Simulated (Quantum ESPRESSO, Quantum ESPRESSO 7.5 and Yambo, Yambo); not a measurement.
# Diamond (Fd-3m, 2 atoms a cell): G0W0 with Yambo, start to end

How does a plane-wave GW calculation on Diamond (Fd-3m, 2 atoms a cell) run from the first input to the gap?

Main program and level: Quantum ESPRESSO 7.5 and Yambo 5.3.0; PBE and many-body steps on it, plane waves.

**What was measured.**

- Gap 5.47 eV: experimental band gap used as input; bulk crystal (quoted in “Enhanced Electron Emission Performance and Air‐Surface Stability in ScO‐Terminated Diamond for Thermionic Energy Converters”, 2024, pmc:11600692).

- Gap 5.5 eV: band gap, experimental literature value; bulk crystal (quoted in “Fermi level pinning by defects can explain the large reported carbon 1s binding energy variations in diamond”, 2019, arxiv:1902.02958).

### 1. Starting point

The structure is cubic, space group Fd-3m (No. 227). Conventional cell: a = 3.567 Å, b = 3.567 Å, c = 3.567 Å, α = 90.00°, β = 90.00°, γ = 90.00°. Nearest to C lie 4 C at 1.54 Å.

Coordinates:

```cif
data_structure
_symmetry_space_group_name_H-M 'P 1'
_symmetry_Int_Tables_number 1
_cell_length_a 2.5221
_cell_length_b 2.5221
_cell_length_c 2.5221
_cell_angle_alpha 60.000
_cell_angle_beta 60.000
_cell_angle_gamma 60.000
_cell_volume 11.34
loop_
_atom_site_label
_atom_site_type_symbol
_atom_site_fract_x
_atom_site_fract_y
_atom_site_fract_z
_atom_site_occupancy
C1 C 0.00000 0.00000 0.00000 1
C2 C 0.25000 0.25000 0.25000 1
```

The cell and positions come from the Crystallography Open Database and are kept as given unless a step says otherwise.

### 2. Ground state

This step: Quantum ESPRESSO 7.5; DFT, PBE, plane waves, norm-conserving pseudopotentials.

The ground-state density comes first.

pw.in reads:

```
&control
  calculation = 'scf'
  prefix = 'x'
  outdir = 'o'
  pseudo_dir = 'pseudo'
/
&system
  ibrav = 0
  nat = 2
  ntyp = 1
  ecutwfc = 74.0
  nbnd = 9
  force_symmorphic = .true.
/
&electrons
  conv_thr = 1e-10
  electron_maxstep = 80
  mixing_beta = 0.5
/
ATOMIC_SPECIES
  C 12.011 C.upf
CELL_PARAMETERS angstrom
  -0.0000000000 1.7833700000 1.7833700000
  1.7833700000 0.0000000000 1.7833700000
  1.7833700000 1.7833700000 0.0000000000
ATOMIC_POSITIONS crystal
  C 0.0000000000 0.0000000000 0.0000000000
  C 0.2500000000 0.2500000000 0.2500000000
K_POINTS automatic
  10 10 10 0 0 0
```

Run with:

```bash
$ OMP_NUM_THREADS=1 mpirun -n 8 pw.x -nk 8 -in pw.in > pw.out
```

Output:

```text
Program PWSCF v.7.5 starts

     This program is part of the open-source Quantum ESPRESSO suite
     for quantum simulation of materials; please cite
         "P. Giannozzi et al., J. Phys.:Condens. Matter 21 395502 (2009);
         "P. Giannozzi et al., J. Phys.:Condens. Matter 29 465901 (2017);
         "P. Giannozzi et al., J. Chem. Phys. 152 154105 (2020);
     in publications or presentations arising from this work. More details at
     Message from routine setup:
     using ibrav=0 with symmetry is DISCOURAGED, use correct ibrav instead

     G-vector sticks info

     bravais-lattice index     =            0
     lattice parameter (alat)  =       4.7660  a.u.
     unit-cell volume          =      76.5510 (a.u.)^3
     number of atoms/cell      =            2
     number of atomic types    =            1
     number of electrons       =         8.00
     number of Kohn-Sham states=            9
     kinetic-energy cutoff     =      74.0000  Ry
     charge density cutoff     =     296.0000  Ry
     scf convergence threshold =      1.0E-10
     mixing beta               =       0.5000
     number of iterations used =            8  plain     mixing
     Exchange-correlation= PBE
                           (   1   4   3   4   0   0   0)

     celldm(1)=   4.766014  celldm(2)=   0.000000  celldm(3)=   0.000000
     celldm(4)=   0.000000  celldm(5)=   0.000000  celldm(6)=   0.000000

     crystal axes: (cart. coord. in units of alat)
               a(1) = (  -0.000000   0.707107   0.707107 )
               a(2) = (   0.707107   0.000000   0.707107 )
               a(3) = (   0.707107   0.707107   0.000000 )

     reciprocal axes: (cart. coord. in units 2 pi/alat)
               b(1) = ( -0.707107  0.707107  0.707107 )
               b(2) = (  0.707107 -0.707107  0.707107 )
               b(3) = (  0.707107  0.707107 -0.707107 )
     Pseudo is Norm-conserving + core correction, Zval =  4.0
     Generated using ONCVPSP code by D. R. Hamann
     Using radial grid of 1248 points,  4 beta functions with:
     C                 4.00    12.01100     C ( 1.00)

     24 Sym. Ops. (no inversion) found

   Cartesian axes

     site n.     atom                  positions (alat units)
         1        C      tau(   1) = (   0.0000000   0.0000000   0.0000000  )
         2        C      tau(   2) = (   0.3535534   0.3535534   0.3535534  )

     number of k points=    47
                       cart. coord. in units 2pi/alat
        k(    1) = (   0.0000000   0.0000000   0.0000000), wk =   0.0020000
        k(    2) = (   0.0707107   0.0707107  -0.0707107), wk =   0.0160000
        k(    3) = (   0.1414214   0.1414214  -0.1414214), wk =   0.0160000
        k(    4) = (   0.2121320   0.2121320  -0.2121320), wk =   0.0160000
        k(    5) = (   0.2828427   0.2828427  -0.2828427), wk =   0.0160000
        k(    6) = (  -0.3535534  -0.3535534   0.3535534), wk =   0.0080000
        k(    7) = (   0.1414214  -0.0000000   0.0000000), wk =   0.0120000
        k(    8) = (   0.2121320   0.0707107  -0.0707107), wk =   0.0480000
        k(    9) = (   0.2828427   0.1414214  -0.1414214), wk =   0.0480000
        k(   10) = (   0.3535534   0.2121320  -0.2121320), wk =   0.0480000
     [... 35 further rows ...]
        k(   46) = (  -0.0707107  -0.3535534   0.6363961), wk =   0.0480000
        k(   47) = (  -0.7071068   0.2828427   0.0000000), wk =   0.0240000

     Dense  grid:     6615 G-vectors     FFT dimensions: (  27,  27,  27)

     Initial potential from superposition of free atoms

     starting charge       7.9999, renormalised to       8.0000
     Starting wfcs are    8 randomized atomic wfcs +    1 random wfcs

     per-process dynamical memory:     9.5 Mb

     Self-consistent Calculation

     iteration #  1     ecut=    74.00 Ry     beta= 0.50

     total energy              =     -24.07578340 Ry
     estimated scf accuracy    <       0.11539603 Ry

     iteration #  2     ecut=    74.00 Ry     beta= 0.50

     total energy              =     -24.07376316 Ry
     estimated scf accuracy    <       0.01688858 Ry

     iteration #  3     ecut=    74.00 Ry     beta= 0.50

     total energy              =     -24.07527951 Ry
     estimated scf accuracy    <       0.00018064 Ry

     iteration #  4     ecut=    74.00 Ry     beta= 0.50

     total energy              =     -24.07530937 Ry
     estimated scf accuracy    <       0.00000626 Ry

     iteration #  5     ecut=    74.00 Ry     beta= 0.50

     total energy              =     -24.07531039 Ry
     estimated scf accuracy    <       0.00000022 Ry

     iteration #  6     ecut=    74.00 Ry     beta= 0.50

     total energy              =     -24.07531037 Ry
     estimated scf accuracy    <       0.00000008 Ry

     iteration #  7     ecut=    74.00 Ry     beta= 0.50

     total energy              =     -24.07531038 Ry
     estimated scf accuracy    <          6.1E-09 Ry

     iteration #  8     ecut=    74.00 Ry     beta= 0.50

     End of self-consistent calculation

          k = 0.0000 0.0000 0.0000 (   869 PWs)   bands (ev):

    -8.1303  13.3585  13.3585  13.3585  18.9841  18.9841  18.9841  26.6878
    32.6551

          k = 0.0707 0.0707-0.0707 (   845 PWs)   bands (ev):

    -7.8537  11.6837  12.9120  12.9120  19.5708  19.5708  19.9297  26.9242
    33.0996

          k = 0.1414 0.1414-0.1414 (   833 PWs)   bands (ev):

    -7.0288   8.4748  12.0326  12.0326  20.7046  20.7046  21.1406  27.5827
    33.8681

          k = 0.2121 0.2121-0.2121 (   827 PWs)   bands (ev):

     [... further k-points ...]

     highest occupied, lowest unoccupied level (ev):    13.3585   17.5877

!    total energy              =     -24.07531038 Ry
     estimated scf accuracy    <          1.2E-11 Ry

     The total energy is the sum of the following terms:
     one-electron contribution =       8.24760137 Ry
     hartree contribution      =       1.93188887 Ry
     xc contribution           =      -8.68011212 Ry
     ewald contribution        =     -25.57468850 Ry

     convergence has been achieved in   8 iterations

     XML data file, charge density, pseudopotentials, collected wavefunctions

=------------------------------------------------------------------------------=
   JOB DONE.
=------------------------------------------------------------------------------=
```

Wall time 2.4 s (8 MPI ranks of Intel Xeon 6975P-C (Granite Rapids), shared host); peak memory 0.4 GiB; 14 s of CPU time.

This step gave:

```
total energy               : -327.5613 eV
gap                        : 4.229 eV
k of the valence top       : 0, 0, 0
k of the conduction bottom : 0, 0.4, 0.4
least direct gap           : 5.626 eV
```

The gap is indirect, with the least direct gap 1.40 eV higher.

### 3. Bands along the symmetry lines

Levels along a band path, at the cheap level, show where the edges lie and whether the meshes to come will hold them.

pw.in reads:

```
&control
  calculation = 'bands'
  prefix = 'x'
  outdir = 'o'
  pseudo_dir = 'pseudo'
/
&system
  ibrav = 0
  nat = 2
  ntyp = 1
  ecutwfc = 74.0
  nbnd = 10
  force_symmorphic = .true.
/
&electrons
  conv_thr = 1e-9
  electron_maxstep = 80
  diago_full_acc = .true.
  diago_thr_init = 5e-6
/
ATOMIC_SPECIES
  C 12.011 C.upf
CELL_PARAMETERS angstrom
  -0.0000000000 1.7833700000 1.7833700000
  1.7833700000 0.0000000000 1.7833700000
  1.7833700000 1.7833700000 0.0000000000
ATOMIC_POSITIONS crystal
  C 0.0000000000 0.0000000000 0.0000000000
  C 0.2500000000 0.2500000000 0.2500000000
K_POINTS crystal
  50
  0.00000000 0.00000000 0.00000000 1
  0.06250000 0.00000000 0.06250000 1
  0.12500000 0.00000000 0.12500000 1
  0.18750000 0.00000000 0.18750000 1
  0.25000000 0.00000000 0.25000000 1
  0.31250000 0.00000000 0.31250000 1
  0.37500000 0.00000000 0.37500000 1
  0.43750000 0.00000000 0.43750000 1
  0.50000000 0.00000000 0.50000000 1
  0.51562500 0.03125000 0.51562500 1
  0.53125000 0.06250000 0.53125000 1
  0.54687500 0.09375000 0.54687500 1
  0.56250000 0.12500000 0.56250000 1
  0.57812500 0.15625000 0.57812500 1
  0.59375000 0.18750000 0.59375000 1
  0.60937500 0.21875000 0.60937500 1
  0.62500000 0.25000000 0.62500000 1
  0.37500000 0.37500000 0.75000000 1
  0.32812500 0.32812500 0.65625000 1
  0.28125000 0.28125000 0.56250000 1
  0.23437500 0.23437500 0.46875000 1
  0.18750000 0.18750000 0.37500000 1
  0.14062500 0.14062500 0.28125000 1
  0.09375000 0.09375000 0.18750000 1
  0.04687500 0.04687500 0.09375000 1
  0.00000000 0.00000000 0.00000000 1
  0.06250000 0.06250000 0.06250000 1
  0.12500000 0.12500000 0.12500000 1
  0.18750000 0.18750000 0.18750000 1
  0.25000000 0.25000000 0.25000000 1
  0.31250000 0.31250000 0.31250000 1
  0.37500000 0.37500000 0.37500000 1
  0.43750000 0.43750000 0.43750000 1
  0.50000000 0.50000000 0.50000000 1
  0.50000000 0.46875000 0.53125000 1
  0.50000000 0.43750000 0.56250000 1
  0.50000000 0.40625000 0.59375000 1
  0.50000000 0.37500000 0.62500000 1
  0.50000000 0.34375000 0.65625000 1
  0.50000000 0.31250000 0.68750000 1
  0.50000000 0.28125000 0.71875000 1
  0.50000000 0.25000000 0.75000000 1
  0.50000000 0.21875000 0.71875000 1
  0.50000000 0.18750000 0.68750000 1
  0.50000000 0.15625000 0.65625000 1
  0.50000000 0.12500000 0.62500000 1
  0.50000000 0.09375000 0.59375000 1
  0.50000000 0.06250000 0.56250000 1
  0.50000000 0.03125000 0.53125000 1
  0.50000000 0.00000000 0.50000000 1
```

Output:

```text
[banner, memory and clock lines left out]
Program PWSCF v.7.5 starts

     Atomic positions and unit cell read from directory:
     o/x.save/

     Message from routine setup:
     using ibrav=0 with symmetry is DISCOURAGED, use correct ibrav instead

     G-vector sticks info

     bravais-lattice index     =            0
     lattice parameter (alat)  =       4.7660  a.u.
     unit-cell volume          =      76.5510 (a.u.)^3
     number of atoms/cell      =            2
     number of atomic types    =            1
     number of electrons       =         8.00
     number of Kohn-Sham states=           10
     kinetic-energy cutoff     =      74.0000  Ry
     charge density cutoff     =     296.0000  Ry
     Exchange-correlation= PBE
                           (   1   4   3   4   0   0   0)

     celldm(1)=   4.766014  celldm(2)=   0.000000  celldm(3)=   0.000000
     celldm(4)=   0.000000  celldm(5)=   0.000000  celldm(6)=   0.000000

     crystal axes: (cart. coord. in units of alat)
               a(1) = (  -0.000000   0.707107   0.707107 )
               a(2) = (   0.707107   0.000000   0.707107 )
               a(3) = (   0.707107   0.707107   0.000000 )

     reciprocal axes: (cart. coord. in units 2 pi/alat)
               b(1) = ( -0.707107  0.707107  0.707107 )
               b(2) = (  0.707107 -0.707107  0.707107 )
               b(3) = (  0.707107  0.707107 -0.707107 )
     Pseudo is Norm-conserving + core correction, Zval =  4.0
     Generated using ONCVPSP code by D. R. Hamann
     Using radial grid of 1248 points,  4 beta functions with:
     C                 4.00    12.01100     C ( 1.00)

     24 Sym. Ops. (no inversion) found

   Cartesian axes

     site n.     atom                  positions (alat units)
         1        C      tau(   1) = (   0.0000000   0.0000000   0.0000000  )
         2        C      tau(   2) = (   0.3535534   0.3535534   0.3535534  )

     number of k points=    50
                       cart. coord. in units 2pi/alat
        k(    1) = (   0.0000000   0.0000000   0.0000000), wk =   0.0400000
        k(    2) = (   0.0000000   0.0883883   0.0000000), wk =   0.0400000
        k(    3) = (   0.0000000   0.1767767   0.0000000), wk =   0.0400000
[...]
[... 38 further rows ...]
        k(   49) = (   0.0441942   0.7071068   0.0000000), wk =   0.0400000
        k(   50) = (   0.0000000   0.7071068   0.0000000), wk =   0.0400000

     Dense  grid:     6615 G-vectors     FFT dimensions: (  27,  27,  27)

     The potential is recalculated from file :
     o/x.save/charge-density

     Starting wfcs are    8 randomized atomic wfcs +    2 random wfcs

     Band Structure Calculation

     End of band structure calculation

          k = 0.0000 0.0000 0.0000 (   869 PWs)   bands (ev):

    -8.1303  13.3585  13.3585  13.3585  18.9841  18.9841  18.9841  26.6878
    32.6551  40.2185

          k = 0.0000 0.0884 0.0000 (   857 PWs)   bands (ev):

    -7.9862  12.8048  12.8048  13.0081  18.8721  19.6614  19.6614  26.7808
    32.9077  37.0016

          k = 0.0000 0.1768 0.0000 (   841 PWs)   bands (ev):

    -7.5547  11.6312  11.6312  12.0337  18.5779  21.2005  21.2005  26.6860
    33.5980  34.2423

          k = 0.0000 0.2652-0.0000 (   833 PWs)   bands (ev):

[...]
k =-0.0000 0.4419 0.0000 (   829 PWs)   bands (ev):

[...]
k = 0.0000 0.5303-0.0000 (   817 PWs)   bands (ev):

[...]
k =-0.0000 0.6187 0.0000 (   810 PWs)   bands (ev):

[...]
k = 0.5303 0.5303-0.0000 (   824 PWs)   bands (ev):

[...]
k = 0.1326 0.7071-0.0000 (   812 PWs)   bands (ev):

[...]
k = 0.0884 0.7071-0.0000 (   814 PWs)   bands (ev):

[...]
k = 0.0442 0.7071 0.0000 (   810 PWs)   bands (ev):

     0.6056   0.6056   6.9628   6.9628  18.3335  18.3335  30.1085  30.1085
    36.5032  36.5032

          k = 0.0000 0.7071 0.0000 (   806 PWs)   bands (ev):

     0.5824   0.5824   7.0431   7.0431  18.1846  18.1846  30.1783  30.1783
    36.5918  36.5918

     XML data file, pseudopotentials, collected wavefunctions
```

Wall time 1.6 s (8 MPI ranks); peak memory 0.05 GiB; 8.1 s of CPU time.

Numbers from this step:

* gap: 4.190 eV
* k of the valence top: 0, 0, 0
* k of the conduction bottom: 0.375, 0, 0.375
* least direct gap: 5.626 eV

The gap is 4.190 eV, −0.039 eV from the run before at this level.

Electronic bands along the path, in eV, zero at the top of the highest filled band; v1 is the highest filled band, c1 the lowest empty one:

```tsv
point	v4	v3	v2	v1	c1	c2	c3	c4
Γ	-21.49	0.00	0.00	0.00	5.63	5.63	5.63	13.33
halfway	-19.21	-4.52	-4.13	-4.13	4.49	10.32	11.62	11.62
X	-12.78	-12.78	-6.32	-6.32	4.83	4.83	16.82	16.82
halfway	-12.69	-12.52	-7.58	-6.08	5.06	6.73	16.13	16.47
U	-12.99	-11.74	-9.33	-5.38	5.74	10.80	14.39	15.64
jump to K	-12.99	-11.74	-9.33	-5.38	5.74	10.80	14.39	15.64
halfway	-18.93	-6.52	-5.57	-1.75	8.19	8.69	10.10	13.68
Γ	-21.49	0.00	0.00	0.00	5.63	5.63	5.63	13.33
halfway	-19.77	-6.60	-1.75	-1.75	7.83	7.83	8.19	14.64
L	-15.71	-13.39	-2.81	-2.81	8.52	8.52	8.89	15.71
halfway	-14.70	-12.38	-6.32	-4.70	8.36	9.50	13.08	14.89
W	-11.99	-11.99	-8.33	-8.33	10.68	10.68	12.35	12.35
halfway	-12.44	-12.44	-7.33	-7.33	6.93	6.93	15.58	15.58
X	-12.78	-12.78	-6.32	-6.32	4.83	4.83	16.82	16.82
```

The electronic bands as a text plot (rows in eV, shown from -8.0 to 10.2 only):

```
    9.8 |    +           +    +++                     ++ + +
    9.1 |                       +              +++++++ ++   +
    8.3 |       ++            +++++         +++++++++++
    7.5 |  ++           +   ++     ++      ++
    6.8 |         +    +   +     ++      ++                  +
    6.0 | +               +        +++  +                     +
    5.3 |++++      ++ ++++            ++                       ++
    4.5 |    ++++++++++
    3.7 |
    3.0 |
    2.2 |
    1.5 |
    0.7 |
    0.0 |**                        ******
   -0.8 | *                      **  *  ***
   -1.6 |  **                   *          **
   -2.3 |                     **   **    **  ***
   -3.1 |    *                                  *****
   -3.8 |     **            **   **                 **
   -4.6 |     **           *     **        *          *
   -5.3 |       **       **     *                    * *
   -6.1 |         *******                             *         *
   -6.9 |       **    *       ***           *           *     **
   -7.6 |              *                               * *   *
         Γ           X  U|K            Γ         L        W     X
```

[end of part 1 of 3]

[Paths, hosts, dates, memory and timing lines, banners, echoed tables and standing remarks are left out of the program output.]

[Logs are printed without paths, hosts, clocks, repeated set-up lines and the standing remarks that a program may print on its own settings, such as how far it seeks lower states.]

[Runs of the session that timed out or met a known fault of the program may be left out.]

[Hosts, paths, dates, database ids (printed as entryN), source tags and the programs' standing remarks are cut or masked in the printed files.]
